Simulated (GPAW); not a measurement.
# Bilayer MgCl2: surface electronic structure, part 3 of 3

How far below the vacuum do the levels of bilayer MgCl2 lie, and where along the normal do they sit?

GPAW 26.7.0; DFT, PBEsol, PAW datasets of GPAW, plane waves, scalar-relativistic.

So far: The structure; Relaxation; Bands by layer.

### 3. Bands by layer (continued)

Peaks of A(k,E) at the labelled points: for each region the eleven nearest the zero at most, each over 6 % of that point's highest, and the highest may be left out; weight and spread sum the levels within three half widths or 0.3 eV, so near peaks share levels. Peaks of the spectral function, the first 40 of 85 rows:

| point | weight on | E (eV) | A (1/eV) | weight near the peak | rms spread of levels (eV) |
| --- | --- | --- | --- | --- | --- |
| M | total | -2.85 | 5.974 | 2 | 0.048 |
| M | total | -1.83 | 5.458 | 2 | 0.067 |
| M | total | -1.71 | 5.608 | 2 | 0.067 |
| M | total | -1.33 | 6.342 | 2 | 0.057 |
| M | total | -1.25 | 6.581 | 2 | 0.057 |
| M | total | -0.93 | 14.89 | 4 | 0.027 |
| M | total | -0.49 | 5.497 | 2 | 0.078 |
| M | total | -0.35 | 5.242 | 2 | 0.078 |
| M | total | 6.83 | 8.135 | 2 | 0 |
| M | top | -2.83 | 1.772 | 0.582 | 0.048 |
| M | top | -1.83 | 1.536 | 0.538 | 0.067 |
| M | top | -1.71 | 1.459 | 0.538 | 0.067 |
| M | top | -1.25 | 1.978 | 0.572 | 0.057 |
| M | top | -0.91 | 4.816 | 1.277 | 0.026 |
| M | top | -0.49 | 1.588 | 0.529 | 0.077 |
| M | top | -0.35 | 1.308 | 0.529 | 0.077 |
| M | top | 6.83 | 2.455 | 0.602 | 0 |
| M | middle | -2.89 | 2.25 | 0.734 | 0.047 |
| M | middle | -1.83 | 2.178 | 0.842 | 0.067 |
| M | middle | -1.71 | 2.439 | 0.842 | 0.067 |
| M | middle | -1.35 | 2.566 | 0.769 | 0.056 |
| M | middle | -0.95 | 4.798 | 1.545 | 0.125 |
| M | middle | -0.49 | 2.137 | 0.871 | 0.077 |
| M | middle | -0.35 | 2.409 | 0.871 | 0.077 |
| M | middle | 6.83 | 2.826 | 0.699 | 0 |
| Γ | total | -1.91 | 4.841 | 2 | 0.102 |
| Γ | total | -1.71 | 5.172 | 2 | 0.102 |
| Γ | total | -1.29 | 15.85 | 4 | 0.013 |
| Γ | total | -0.79 | 4.782 | 1 | 0 |
| Γ | total | -0.45 | 5.014 | 1 | 0 |
| Γ | total | -0.07 | 15.34 | 4 | 0.019 |
| Γ | total | 5.05 | 4.091 | 1 | 0 |
| Γ | total | 5.61 | 4.138 | 1 | 0 |
| Γ | total | 6.45 | 6.952 | 2 | 0.032 |
| Γ | top | -1.91 | 1.423 | 0.647 | 0.102 |
| Γ | top | -1.71 | 1.773 | 0.647 | 0.102 |
| Γ | top | -1.29 | 4.462 | 1.116 | 0.013 |
| Γ | top | -0.79 | 1.608 | 0.348 | 0 |
| Γ | top | -0.45 | 1.44 | 0.287 | 0 |
| Γ | top | -0.07 | 4.125 | 1.076 | 0.019 |

The planar mean, electrostatic potential oscillates, so the rows of the table below give means over windows of 1 Å about each position, cut where the curve ends. Its maxima inside the range that stand out by 2 % of the span (Å: eV): 8.2: 0.957, 9.4: 0.943, 11.7: 7.77, 14.0: 0.943, 15.1: 0.957. Its minima: 7.5: -6.40, 8.9: -1.27, 10.1: -6.47, 13.2: -6.47, 14.5: -1.27, 15.8: -6.40.

From the valence-band maximum. The planar mean, electrostatic potential by z; means over each step:

z (Å), planar mean, electrostatic potential (eV) and a bar from the least value:
```
        0       8.05 ##############################
        1       8.05 ##############################
        2       8.05 ##############################
        3       8.05 ##############################
        4       8.05 ##############################
        5       8.04 ##############################
        6       7.77 #############################
        7       1.78 #############
        8      -1.71 ####
        9      -0.25 ########
       10      -3.14 
       11       5.52 #######################
       12       7.15 ############################
       13      -2.04 ###
       14      -0.22 ########
       15      -0.24 ########
       16      -1.96 ###
       17       7.20 ############################
       18       8.02 ##############################
       19       8.05 ##############################
       20       8.05 ##############################
       21       8.05 ##############################
       22       8.05 ##############################
       23       8.05 ##############################
```

The DOS has structure finer than the step of the table below, so its rows give means over 0.5 eV, whole bins alone (the curve runs from -14.2 to 7.95 eV). Peaks (eV: height): -12.65: 23.3, -2.65: 7.48, -1.35: 15.6, -0.85: 15.1, -0.15: 14.2, 7.55: 5.30.

Table of DOS by E, zero at the valence-band maximum; means over each step:

E (eV), DOS (states/eV/cell) and a bar:
```
    -13.5        0.0 
    -13.0        4.3 ###########
    -12.5       11.7 #############################
    -12.0        0.0 
    -11.5        0.0 
    -11.0        0.0 
    -10.5        0.0 
    -10.0        0.0 
     -9.5        0.0 
     -9.0        0.0 
     -8.5        0.0 
     -8.0        0.0 
     -7.5        0.0 
     -7.0        0.0 
     -6.5        0.0 
     -6.0        0.0 
     -5.5        0.0 
     -5.0        0.0 
     -4.5        0.0 
     -4.0        0.0 
     -3.5        0.0 
     -3.0        1.2 ###
     -2.5        4.6 ###########
     -2.0        3.7 #########
     -1.5       12.2 ##############################
     -1.0        9.0 ######################
     -0.5        9.6 ########################
      0.0        7.7 ###################
      0.5        0.0 
      1.0        0.0 
      1.5        0.0 
      2.0        0.0 
      2.5        0.0 
      3.0        0.0 
      3.5        0.0 
      4.0        0.0 
      4.5        0.0 
      5.0        0.1 
      5.5        0.5 #
      6.0        0.9 ##
      6.5        2.1 #####
      7.0        3.9 ##########
      7.5        4.6 ###########
```

Electrostatic potential energy averaged over the atom's compensation charge by atom:

```
atom  electrostatic potential energy averaged over the atom's compensation charge (eV)
 Cl1                                                                              -192
 Mg2                                                                               -58
 Cl3                                                                              -192
 Cl4                                                                              -192
 Mg5                                                                               -58
 Cl6                                                                              -192
```

States with weight above 0.08 nearest the zero at M of the zone, within the window kept, -2.9 to 7.1 eV (levels that the program groups as degenerate share a row):

| E (eV) | weight, total | weight, top | weight, middle |
| --- | --- | --- | --- |
| -2.90 | 1.00 | 0.27 | 0.41 |
| -2.81 | 1.00 | 0.32 | 0.32 |
| -1.84 | 1.00 | 0.29 | 0.39 |
| -1.71 | 1.00 | 0.25 | 0.46 |
| -1.36 | 1.00 | 0.25 | 0.45 |
| -1.24 | 1.00 | 0.32 | 0.32 |
| -0.95 | 2.00 | 0.44 | 0.95 |
| -0.90 | 2.00 | 0.83 | 0.28 |
| -0.50 | 1.00 | 0.30 | 0.38 |
| -0.35 | 1.00 | 0.23 | 0.49 |

States with weight above 0.08 nearest the zero at Γ of the zone, within the window kept, -2.9 to 7.1 eV (levels that the program groups as degenerate share a row):

```csv
E (eV),"weight, total","weight, top","weight, middle"
-1.92,1.00,0.29,0.37
-1.71,1.00,0.36,0.24
-1.31,2.00,0.42,1.04
-1.28,2.00,0.70,0.54
-0.80,1.00,0.35,0.26
-0.46,1.00,0.29,0.36
-0.10,2.00,0.58,0.76
-0.06,2.00,0.49,0.93
5.05,1.00,0.28,0.38
5.60,1.00,0.38,0.19
```

States with weight above 0.08 nearest the zero at X of the zone, within the window kept, -2.9 to 7.1 eV (levels that the program groups as degenerate share a row):

```
E (eV)  weight, total  weight, top  weight, middle
 -1.76           1.00         0.21            0.41
 -1.56           1.00         0.30            0.28
 -1.15           1.00         0.10            0.78
 -1.14           1.00         0.00            0.03
 -0.88           1.00         0.19            0.32
 -0.72           1.00         0.17            0.35
 -0.57           1.00         0.33            0.31
 -0.32           1.00         0.26            0.43
  0.00           1.00         0.48            0.44
  0.00           1.00         0.52            0.40
```

The largest force component on a free atom is 0.007 eV/Å, so the atoms are at rest for these settings too.

### 4. Results

```
ionisation potential          : 8.05 eV
electron affinity (Kohn–Sham) : 3.00 eV
```

In words: The valence top of bilayer MgCl2 lies 8.05 eV below the vacuum and the lowest empty level 3.00 eV. The gap on the path is indirect, from X to Γ. The structure comes from a computed Materials Project entry, not from a measurement. The in-plane lattice is the parent's, not this functional's own, and band edges are sensitive to such strain. The affinity uses the Kohn–Sham gap, which is too small, so the true affinity is lower and the true ionisation potential usually higher.

Wall times of the underlying runs (GPAW, PBEsol, MgCl2, 6 atoms, cutoff 420 eV), all on 4 MPI ranks of Arm Neoverse V1, shared host:

| run | k-mesh | wall time |
| --- | --- | --- |
| relaxation | 6×6×1 | 67 s |
| SCF and bands | 8×8×1 | 4.7 min |

[Logs are printed without paths, hosts, clocks, repeated set-up lines and the standing remarks that a program may print on its own settings, such as how far it seeks lower states.]

[Hosts, paths, dates, database ids (printed as entryN), source tags and the programs' standing remarks are cut or masked in the printed files.]

[Maps of the electrostatic potential energy from the unnamed code leave out the sawtooth potential of an applied field or a dipole correction, so their vacuum need not be flat; work functions include it.]
